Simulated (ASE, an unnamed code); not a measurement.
## Pnnm (COD entry) AlH3, size series (1440 atoms): support functions against a reference

Wanted: errors and times of a linear-scaling basis for Pnnm (COD entry) AlH3, size series (1440 atoms). A setting counts as converged where the r.m.s. difference of forces stays under 1 % of the r.m.s. force.

Calculated with the unnamed code; Kohn-Sham DFT, PBE, PAW (set soft_2), plane waves.

### 1. The starting structure

The cell holds 1440 atoms: 360 Al and 1080 H. Cell: a = 26.903 Å, b = 22.067 Å, c = 23.100 Å, α = 90.0°, β = 90.0°, γ = 90.0°. It derives from AlH3 (Pnnm, COD entry), repeated 5×3×4. Pnnm (COD entry) AlH3 (cell 5.381, 7.356, 5.775, 90, 90, 90), 5 x 3 x 4 conventional cells; ideal positions.

What the set-up can't give: Sampling is at Γ alone, for a cell whose shortest periodic width is 22 Å.

### 2. Plane-wave single point

The first run fixes the reference, at a cutoff of 420 eV.

input.yaml

```yaml
crystal:
  lattice:
    - [26.903, 0.0, 0.0]
    - [0.0, 22.0665, 0.0]
    - [0.0, 0.0, 23.1004]
  atoms:
    - { symbol: Al, position: [0.0, 0.0, 0.125] }
    - { symbol: Al, position: [0.1, 0.16667, 0.0] }
    - { symbol: Al, position: [0.15748, 0.02829, 0.0] }
    - { symbol: Al, position: [0.04252, 0.30505, 0.0] }
    - { symbol: Al, position: [0.14252, 0.19495, 0.125] }
    - { symbol: Al, position: [0.05748, 0.13838, 0.125] }
    - { symbol: H, position: [0.0, 0.16667, 0.125] }
    - { symbol: H, position: [0.1, 0.0, 0.0] }
    - { symbol: H, position: [0.15244, 0.0259, 0.0772] }
    - { symbol: H, position: [0.04756, 0.30743, 0.0772] }
    - { symbol: H, position: [0.14756, 0.19257, 0.0478] }
    - { symbol: H, position: [0.05244, 0.14077, 0.0478] }
    - { symbol: H, position: [0.04756, 0.30743, 0.1728] }
    - { symbol: H, position: [0.15244, 0.0259, 0.1728] }
    - { symbol: H, position: [0.05244, 0.14077, 0.2022] }
    - { symbol: H, position: [0.14756, 0.19257, 0.2022] }
    - { symbol: H, position: [0.01872, 0.0434, 0.0] }
    - { symbol: H, position: [0.18128, 0.28993, 0.0] }
    - { symbol: H, position: [0.08128, 0.21007, 0.125] }
    - { symbol: H, position: [0.11872, 0.12327, 0.125] }
    - { symbol: H, position: [0.125, 0.0925, 0.0] }
    - { symbol: H, position: [0.075, 0.24083, 0.0] }
    - { symbol: H, position: [0.175, 0.25917, 0.125] }
    - { symbol: H, position: [0.025, 0.07417, 0.125] }
    - { symbol: Al, position: [0.0, 0.0, 0.375] }
    - { symbol: Al, position: [0.1, 0.16667, 0.25] }
    - { symbol: Al, position: [0.15748, 0.02829, 0.25] }
    - { symbol: Al, position: [0.04252, 0.30505, 0.25] }
    - { symbol: Al, position: [0.14252, 0.19495, 0.375] }
    - { symbol: Al, position: [0.05748, 0.13838, 0.375] }
    - { symbol: H, position: [0.0, 0.16667, 0.375] }
    - { symbol: H, position: [0.1, 0.0, 0.25] }
    [... 1402 atom lines left out ...]
    - { symbol: H, position: [0.88128, 0.87673, 0.875] }
    - { symbol: H, position: [0.91872, 0.78993, 0.875] }
    - { symbol: H, position: [0.925, 0.75917, 0.75] }
    - { symbol: H, position: [0.875, 0.9075, 0.75] }
    - { symbol: H, position: [0.975, 0.92583, 0.875] }
    - { symbol: H, position: [0.825, 0.74083, 0.875] }
kpoints:
  mp_grid: { grid: [1, 1, 1] }
hamiltonian:
  xc: pbe
scf:
  occupations: { method: fixed }
output:
  forces: true
  stress: true
  populations: true
  dos:
    method: { smearing: { sigma: 0.1 } }
    de: 0.1
    projected: { site_lists: { Al: [Al], H: [H] } }
  eigenvalues: true
```

Started as:

```bash
$ dft run input.yaml --threads 32 --pin off --max-ram 143360MiB --backend cuda --events-out ev --progress --plain --runs-dir out
```

Numbers of over 12 decimals in the logs are rounded to 6 here.

What it wrote:

```text
Warning: the atoms were moved onto the symmetric positions of the space group found under crystal.symmetry.tolerance 1.0e-5 (fractional; no operation is sought that the atoms, as they stand in a round, miss by more than twice it, and no atom is moved by as much as it), and the run uses the moved positions. [...]
Engine: dft, aarch64-unknown-linux-gnu
Pseudopotentials: kind: paw
Pseudopotential: Al, paw, valence charge 3, recommended cutoff 420 eV (normal), Al.paw
Pseudopotential: H, paw, valence charge 1, recommended cutoff 420 eV (normal), H.paw
[...]
Crystal: 1440 atoms, lattice volume = 13713.669 Å³
Basis set: ecut = 420 eV, 268085 PW (Γ), exchange–correlation on 360×300×320 points (8 copies of the dense FFT grid, shifted against one another)
Bands: 2520, of which v1, the nominal top of the filled ones, is band 1080 counted from 1 (1079 counted from 0)
Symmetry: 480 space group operations
Space group: Pnnm (ITA 58), of the structure as read, at distance tolerance 2.4e-4 Å
k-points: 1
[... 5 lines on functional and potentials left out ...]
Initial density: superposition of atomic densities (neutral atoms: chi_scale 0, normalization atom), corrected by the library's trained network
Initial wavefunctions: pseudopotential atomic-orbital guess
[...]
Functional: x = pbe(κ = 0.804, μ = 0.219515), c = pbe(β = 0.066725)
SCF iter   1: F=—  HF=-210589.763609 eV  |F-HF|=—  |Δ(HF+E_count)|=         —  Δρ=3.94e-3  dr2=3.61e0  ethr=1.77e-3  ⟨swp⟩=4.0  Hψ=8978  notcnv=0  defer=1435
preconditioner: auto → Resta (q_TF=auto, 2.005 Å⁻¹)  ε∞=2.8  [insulator: Δε(μ)=3.245 eV  Ē_g=11.079 eV  n_scr=1860 (ndim 8)  ℏωp=14.7 eV  f_vac=0.000  ε∞_Penn≈2.8]
SCF iter   2: F=—  HF=-210588.755813 eV  |F-HF|=—  |Δ(HF+E_count)|=    1.01e0  Δρ=1.61e-3  dr2=6.15e-1  ethr=1.67e-4  ⟨swp⟩=2.0  Hψ=2902  notcnv=0  defer=1436
SCF iter   3: F=—  HF=-210588.632755 eV  |F-HF|=—  |Δ(HF+E_count)|=   1.23e-1  Δρ=4.28e-4  dr2=2.18e-2  ethr=2.85e-5  ⟨swp⟩=2.0  Hψ=1924  notcnv=0  defer=1436
SCF iter   4: F=—  HF=-210588.644357 eV  |F-HF|=—  |Δ(HF+E_count)|=   1.16e-2  Δρ=6.33e-5  dr2=7.03e-4  ethr=1.01e-6  ⟨swp⟩=2.0  Hψ=2175  notcnv=0  defer=1435
SCF iter   5: F=—  HF=-210588.646207 eV  |F-HF|=—  |Δ(HF+E_count)|=   1.85e-3  Δρ=1.36e-5  dr2=4.07e-5  ethr=3.26e-8  ⟨swp⟩=2.0  Hψ=2149  notcnv=0  defer=1427
SCF iter   6: F=—  HF=-210588.652051 eV  |F-HF|=—  |Δ(HF+E_count)|=   5.84e-3  Δρ=8.57e-6  dr2=9.27e-6  ethr=1.88e-9  ⟨swp⟩=2.0  Hψ=2173  notcnv=0  defer=1427
SCF iter   7: F=—  HF=-210588.652054 eV  |F-HF|=—  |Δ(HF+E_count)|=   2.29e-6  Δρ=1.49e-6  dr2=3.38e-7  ethr=4.29e-10  ⟨swp⟩=2.0  Hψ=2141  notcnv=0  defer=1427
SCF iter   8: F=-210588.652054 eV  HF=-210588.652054 eV  |F-HF|=7.86e-9  |Δ(HF+E_count)|=   4.91e-7  Δρ=3.38e-7  dr2=1.32e-8  ethr=4.63e-12  ⟨swp⟩=20.0  Hψ=29076  notcnv=0
SCF 1 converged in 8 iterations: F = -210588.652054 eV  dr2 = 1.32e-8
  greatest PAW one-centre occupation: 0.391 electrons in one spin orbital (limit 2), on the Al atom at site 1419 (counted from 0), in its partial waves of l = 0
SCF converged after 8 iterations
Free energy (F): -210588.652054 eV
Harris-Foulkes:  -210588.652054 eV  (|F-HF|=7.86e-9)
Internal energy: -210588.652054 eV  (E = F + TS)
E sigma→0 (E₀):  -210588.652054 eV
Fermi energy:    0.648692 eV
--- Per-component energies (eV) ---
  E_band       = -6072.348854
  E_kinetic    = 23743.749759
  E_local      = -22340.293816  (includes V_loc(G=0)·N_el)
  E_nonlocal   = 5081.856190
  E_hartree    = 6308.539740
  E_xc         = -24166.227558
  E_vxc        = -23155.746234  (∫ρ·V_xc dr)
  E_paw        = -168806.008145  (= ΣΔE_a)
  E_vpaw       = -2017.612737  (= ΣTr[D̂ρ^β])
  E_aug_tail   = -1.380825  (compensation charges beyond the density's cutoff)
  E_ewald      = -30408.887399
  E_smearing   = -0.000000  (= −TS)
  E_closure    = -0.000000  (closes the sum)
  Σ components = -210588.652054   (vs F -210588.652054, Δ=0.00e0)
--- Forces (eV/Å), atoms counted from 1 ---
[... 1440 lines of forces left out ...]
  max |Σ_I F_I| component: 1.31e-13 eV/Å
--- Stress (GPa, compression-positive) ---
       -1.112040       0.000000       0.000000
       -0.000000       4.155398      -0.000000
        0.000000      -0.000000      -2.483457
  P = ⅓ Tr σ = 0.1866 GPa (1.866 kbar)
--- Band table (eV) ---
[... left out ...]
--- Löwdin populations: 1440 sites ---
  site symbol       q [e]
[... 1440 lines, one an atom, left out ...]
  spilling = 0.012067 (of n_electrons = 2160.000000)
```

It took 18 s on 1 × NVIDIA GB200 with 32 threads of Arm Neoverse V2, shared host; peak memory 6.9 GiB; 67 s of CPU time.

That memory is the host's. Forces of this run were stored rounded, and per-atom blocks of the log weren't kept.

The program notes that positions were snapped to a detected symmetry.

The run gave:

| Item | Value |
| --- | --- |
| free energy | -210588.6521 eV |
| free energy per atom | -146.2421 eV/atom |
| SCF cycles | 8 |
| pressure | 0.1866 GPa |
| r.m.s. force component | 0.3615 eV/Å |
| longest force | 0.7542 eV/Å |
| Fermi energy | 0.6487 eV |
| gap (highest filled to lowest empty level) | 3.191 eV |
| spilling of the projection | 0.01207 |

The r.m.s. force component of 0.36 eV/Å sets the scale for the differences below.

### 3. Support functions medium

With localised support functions most steps grow linearly with size, though the diagonalisation grows faster unless the density matrix is cut; this run measures error and cost at this size. The level medium gives here a grid of 120×96×108 points and a radius of 3.37 Å.

This step: Kohn-Sham DFT, PBE, PAW (set soft_2), localised support functions (medium) (unnamed code).

input.yaml, the sections that differ from step 2:

```yaml
scf:
  occupations: { method: fixed }
  eigensolver: { kind: { support_functions: { accuracy: medium } } }
  max_iter: 150
output:
  forces: true
  eigenvalues: true
# crystal, kpoints, hamiltonian: as in step 2
```

What it wrote:

```text
Warning: scf.eigensolver.kind.support_functions: disabling space-group detection — the functions' gradient is summed over unrotated k-points, so no spatial operation reduces the k-mesh or symmetrises the density; time reversal is kept, so that k and −k are solved as one point where they differ and the mesh holds both, and exact exchange and, on two spinor components, a DFT+U term hold to it where the run has them: [...]
settings of this run that can trade accuracy for cost: scf.eigensolver.kind.support_functions [...]
[...]
device memory: the entry about to start is reckoned to put 11.6 GiB on a device that reports 182.5 GiB free
GPU FFT provider: cuFFT
GPU libraries: cuBLAS 13.8.1, cuFFT 12.4.0, cuSOLVER 12.3.2
GPU matrix products: emulated (plane waves: as basis.precision tells), large ones in fixed point in workspaces of 1.00 GiB
Crystal: 1440 atoms, lattice volume = 13713.669 Å³
Basis set: ecut = 420 eV, 268085 PW (Γ), exchange–correlation on 360×300×320 points (8 copies of the dense FFT grid, shifted against one another)
Bands: 1296, of which v1, the nominal top of the filled ones, is band 1080 counted from 1 (1079 counted from 0)
Symmetry: 1 space group operations
k-points: 1
[...]
GPU buffer pool allocated for 4320000 grid points (all kernels)
Eigensolver: Support functions (medium, 120×96×108 points, laid for a spacing of at most 0.237286 Å, radius 3.369533 Å, 2 species' potentials softened for the grid, 2 wholly corrected for its errors in the mean over positions, 2 with the egg-box correction, energy correction by stochastic trace)
[...]
SCF iter   1: F=—  HF=-210500.699421 eV  |F-HF|=—  |Δ(HF+E_count)|=         —  Δρ=9.06e-2  dr2=9.17e2  ethr=1.00e-1
[...]
SCF iter  11: F=-210591.040120 eV  HF=-210591.040119 eV  |F-HF|=5.88e-7  |Δ(HF+E_count)|=   2.65e-2  Δρ=1.81e-6  dr2=5.87e-7  ethr=5.70e-11
SCF 1 converged in 11 iterations: F = -210591.268301 eV  dr2 = 5.87e-7
[...]
SCF converged after 11 iterations
Stability not checked: this state was not tested for a lower state beside it, because the mixer in use, unlike msr1, does not test its closes by its own steps (another_mixer; see scf.mixing.algorithm and scf.lower_state_search)
Free energy (F): -210591.268301 eV
[...]
Internal energy: -210591.268301 eV  (E = F + TS)
E sigma→0 (E₀):  -210591.268301 eV
Fermi energy:    0.648253 eV
[...]
--- Forces (eV/Å), atoms counted from 1 ---
[... 1440 lines of forces left out ...]
  max |Σ_I F_I| component: 1.41e-2 eV/Å
--- Band table (eV) ---
[... left out ...]
```

It took 7.9 s on 1 × NVIDIA GB200 with 32 threads; peak memory 2.9 GiB; 24 s of CPU time.

That memory is the host's; the program planned up to 11.6 GiB on the GPU.

The program notes that the band table was not solved further than the SCF left it and it switched symmetry off. Further notices: band edge not converged.

Keys that differ from the reference: support_functions.accuracy = "medium" and scf.max_iter = 150.

Forces differ from the reference by 0.74 meV/Å r.m.s., 0.20 % of their size, well within a tolerance of 1 %; the energy by -1.8 meV/atom.

### 4. Truncated density matrix

Cutting the density matrix at a range is meant to remove the step that grows fastest with size; it needs a cell with a gap.

This step: Kohn-Sham DFT, PBE, PAW (set soft_2), localised support functions (medium), truncated density matrix (unnamed code).

input.yaml, the sections that differ from step 3:

```yaml
scf:
  occupations: { method: fixed }
  eigensolver:
    kind:
      support_functions: { accuracy: medium, density_matrix: { truncated: {} } }
  max_iter: 150
output:
  forces: true
# crystal, kpoints, hamiltonian: as in step 3
```

What it wrote:

```text
[...]
GPU FFT provider: cuFFT
GPU libraries: cuBLAS 13.8.1, cuFFT 12.4.0, cuSOLVER 12.3.2
[...]
Crystal: 1440 atoms, lattice volume = 13713.669 Å³
Basis set: ecut = 420 eV, 268085 PW (Γ), exchange–correlation on 360×300×320 points (8 copies of the dense FFT grid, shifted against one another)
Bands: 1119, of which v1, the nominal top of the filled ones, is band 1080 counted from 1 (1079 counted from 0)
Symmetry: 1 space group operations
k-points: 1
[...]
GPU buffer pool allocated for 4320000 grid points (all kernels)
[...]
SCF iter   1: F=—  HF=-210501.088601 eV  |F-HF|=—  |Δ(HF+E_count)|=         —  Δρ=9.06e-2  dr2=9.18e2  ethr=1.00e-1
[...]
SCF iter  10: F=-210590.999726 eV  HF=-210590.999725 eV  |F-HF|=9.90e-7  |Δ(HF+E_count)|=   9.29e-5  Δρ=3.29e-6  dr2=2.20e-6  ethr=6.19e-10
WARN: states of the grid below an occupied one that the support functions miss were sought only among those that the levels near the highest filled one couple to: one that couples little to each, as a local one in a large cell, is not found (with such a state the run ended in a higher one, [...]
SCF 1 converged in 10 iterations: F = -210591.267220 eV  dr2 = 2.20e-6
[...]
SCF converged after 10 iterations
[...]
Free energy (F): -210591.267220 eV
[...]
Internal energy: -210591.267220 eV  (E = F + TS)
E sigma→0 (E₀):  -210591.267220 eV
Fermi energy:    0.648405 eV
[...]
--- Forces (eV/Å), atoms counted from 1 ---
[... 1440 lines of forces left out ...]
  max |Σ_I F_I| component: 1.89e-2 eV/Å
```

Wall time 6.9 s (1 × NVIDIA GB200 with 32 threads); peak memory 2.8 GiB.

That memory is the host's; the program planned up to 14 GiB on the GPU.

The program notes that the search for missed states was only partial.

Keys that differ from the reference: support_functions.accuracy = "medium", support_functions.density_matrix.truncated = {} and scf.max_iter = 150.

Forces differ from the reference by 0.76 meV/Å r.m.s., 0.21 % of their size, well within a tolerance of 1 %; the energy by -1.8 meV/atom.

### 5. The ladder side by side

Differences are against the plane-wave reference (Kohn-Sham DFT, PBE, PAW (set soft_2), plane waves), whose r.m.s. force component is 0.362 eV/Å. Energies are set beside the reference only for runs with its functional, potentials and electron count. Times are for 1 × NVIDIA GB200 with 32 threads of Arm Neoverse V2, shared host. The reference's time includes the DOS and the stress, which some other runs skip.

```csv
run,"Δ force, r.m.s. (meV/Å)",share of r.m.s. force (%),Δ energy (meV/atom),Δ gap (eV),cycles,time,host memory (GiB)
reference,-,-,-,-,8,18 s,6.9
support functions medium,0.737,0.204,-1.82,-1.0e-4,11,7.9 s,2.9
truncated density matrix,0.762,0.211,-1.82,-,10,6.9 s,2.8
```

### 6. What the reference run shows

The comparisons rest on this run, so its electronic structure is set out here.

Length of the force by element:

```csv
element,coordination,atoms,mean length of the force (eV/Å),spread,least,most
Al,all,360,0.395,0.279,0,0.593
H,all,1080,0.627,0.226,0,0.754
```

Löwdin charges by element (they lack the spilled electrons, 0.018 e an atom on average):

```csv
element,coordination,atoms,mean charge (e),spread,least,most
Al,all,360,0.700,0.0019,0.698,0.702
H,all,1080,-0.209,0.0313,-0.265,-0.185
```

States in the cell by windows of 1 eV, zero at the Fermi level; some projections on atomic orbitals stand beside the total:

```csv
from (eV),to (eV),total,H s,Al p,Al s
-10,-9,0.0,0.0,0.0,0.0
-9,-8,64.8,33.7,7.4,22.6
-8,-7,175.1,83.2,32.7,56.7
-7,-6,135.1,65.5,33.1,34.9
-6,-5,189.0,93.6,50.1,43.2
-5,-4,173.1,89.5,51.8,29.8
-4,-3,350.2,185.1,147.9,13.0
-3,-2,382.5,231.6,136.3,11.1
-2,-1,351.0,244.2,87.8,15.3
-1,0,324.0,265.8,46.3,7.0
0,1,14.9,13.7,0.7,0.1
1,3,0.0,0.0,0.0,0.0
3,4,166.5,20.9,46.0,90.2
4,5,252.4,28.4,92.9,94.8
```

With fixed occupations the program's Fermi level is the highest filled level; weight inside the gap is the broadening of levels at its edges.

Not all projections were asked for or kept, so they needn't add up to the total.

The levels nearest the highest filled one (over half full), pooled over k-points and spins:

```csv
level less the highest filled one (eV),occupation
-0.0039,2
-0.0039,2
0,2
0,2
0,2
0,2
3.19,0
3.19,0
3.19,0
3.19,0
3.33,0
3.33,0
```

Mean Löwdin charges: Al +0.70, H -0.21 e (they miss 1.2 % of the electrons, so they add up to more than the cell's charge). The largest share in the top eV of filled states is H s (84 % of the projected weight), and in the lowest eV of empty states Al s (57 % of the projected weight).

### 7. Distances and neighbours

Bonds and neighbours are counted at the geometry of the runs.

Density 1.31 g/cm³, 9.523 Å³ an atom.

Pair distribution functions g(r), in bins of 0.2 Å:

```csv
r (Å),total,H-H,H-Al,Al-Al
1.60,1.35,0.00,3.60,0.00
1.80,2.43,0.00,6.50,0.00
2.00,0.00,0.00,0.00,0.00
2.20,0.67,1.19,0.00,0.00
2.40,1.94,3.46,0.00,0.00
2.60,1.25,2.06,0.00,1.47
2.80,0.33,0.58,0.00,0.00
3.00,0.83,0.99,0.71,0.00
3.20,0.49,0.00,0.65,4.01
3.40,0.60,0.40,0.56,2.64
3.60,1.12,0.81,1.77,0.00
3.80,2.03,1.72,2.82,0.00
4.00,1.43,1.41,1.71,0.00
4.20,0.46,0.31,0.76,0.00
4.40,0.80,1.19,0.35,0.00
4.60,1.41,1.78,0.31,4.71
4.80,0.89,0.53,1.58,0.00
5.00,0.46,0.54,0.27,0.83
5.20,1.19,1.44,0.75,1.51
5.40,1.26,1.50,0.71,2.45
5.60,0.66,0.46,1.08,0.00
5.80,1.15,1.07,1.20,1.51
6.00,1.29,0.62,2.52,0.00
6.20,1.08,1.56,0.53,0.00
6.40,0.83,0.82,0.74,1.51
6.60,0.87,1.06,0.62,0.69
6.80,1.00,0.68,1.30,1.98
7.00,1.17,1.21,1.30,0.00
```

Bonds by pair of elements; cutoffs follow the first minimum of g(r), held within bounds set by covalent radii, and pairs that aren't listed don't count as bonded:

```csv
pair A-B,cutoff (Å),bonds,mean length (Å),spread (Å),shortest (Å),B about A,A about B
H-Al,2.17,2160,1.74,0.053,1.67,2,6
```

How many atoms have how many bonded neighbours:

```csv
element,mean,2,6
Al,6,0,360
H,2,1080,0
```

First main peaks of g(r), for some of the pairs, lie near 2.47 Å (H-H) and 1.73 Å (H-Al). By these cutoffs all Al atoms have 6 and all H atoms have 2 bonded neighbours.

The surroundings of H346, picked at random, nearest first, numbered as they follow in the input and with coordinates relative to it.

```csv
atom,x,y,z,distance (Å),bonds,Löwdin charge (e),Fx,Fy,Fz (eV/Å)
H346,0.00,0.00,0.00,0.00,2,-0.19,-0.59,0.17,-0.25
Al433,-1.28,0.57,1.10,1.78,6,0.70,0.00,0.00,0.00
Al340,-0.14,-0.05,-1.78,1.79,6,0.70,0.59,0.06,0.00
H349,0.00,0.00,2.21,2.21,2,-0.19,-0.59,0.17,0.25
H440,1.41,0.57,-1.78,2.34,2,-0.26,0.00,0.00,0.00
H358,0.74,-1.47,-1.78,2.43,2,-0.25,-0.10,-0.74,0.00
H449,-0.78,1.53,-1.78,2.47,2,-0.19,0.06,0.75,0.00
H71,-1.95,-1.06,1.10,2.48,2,-0.25,-0.10,0.74,0.00
H456,-0.61,2.21,1.10,2.54,2,-0.25,0.10,-0.74,0.00
H66,-1.78,-0.39,-1.78,2.55,2,-0.19,-0.06,-0.75,0.00
H355,0.91,-2.15,1.10,2.58,2,-0.19,-0.06,0.75,0.00
```

The column of bonds counts only the pairs H-Al within 2.17 Å; other neighbours, such as metal atoms beside each other in a compound, aren't counted, and periodic images can show an atom twice.

### 8. Outcome

```json
{
 "free energy per atom": "-146.2421 eV/atom",
 "density": "1.308 g/cm³",
 "pressure": "0.1866 GPa",
 "r.m.s. force component": "0.3615 eV/Å",
 "gap (highest filled to lowest empty level)": "3.191 eV",
 "wall time of the 3 DFT runs": "33 s"
}
```

Against plane waves at 420 eV, the forces differ by 0.74 meV/Å (0.20 %) with support functions medium. Differences between support functions and plane waves include what basis error the plane-wave run still has.

Between filled and empty levels lie 3.19 eV (at Γ alone); a semilocal functional tends to put such gaps too low. With the cutoffs above, all Al atoms have 6 and all H atoms have 2 bonded neighbours.

What to keep in mind: The geometry starts from published positions and isn't relaxed at this level: its force components are 0.36 eV/Å r.m.s. The stress is far from hydrostatic: its diagonal is -1.1, 4.2, -2.5 GPa, compression counted positive.

[Logs are printed without paths, hosts, clocks, repeated set-up lines and the standing remarks that a program may print on its own settings, such as how far it seeks lower states.]

[Hosts, paths, dates, database ids (printed as entryN), source tags and the programs' standing remarks are cut or masked in the printed files.]
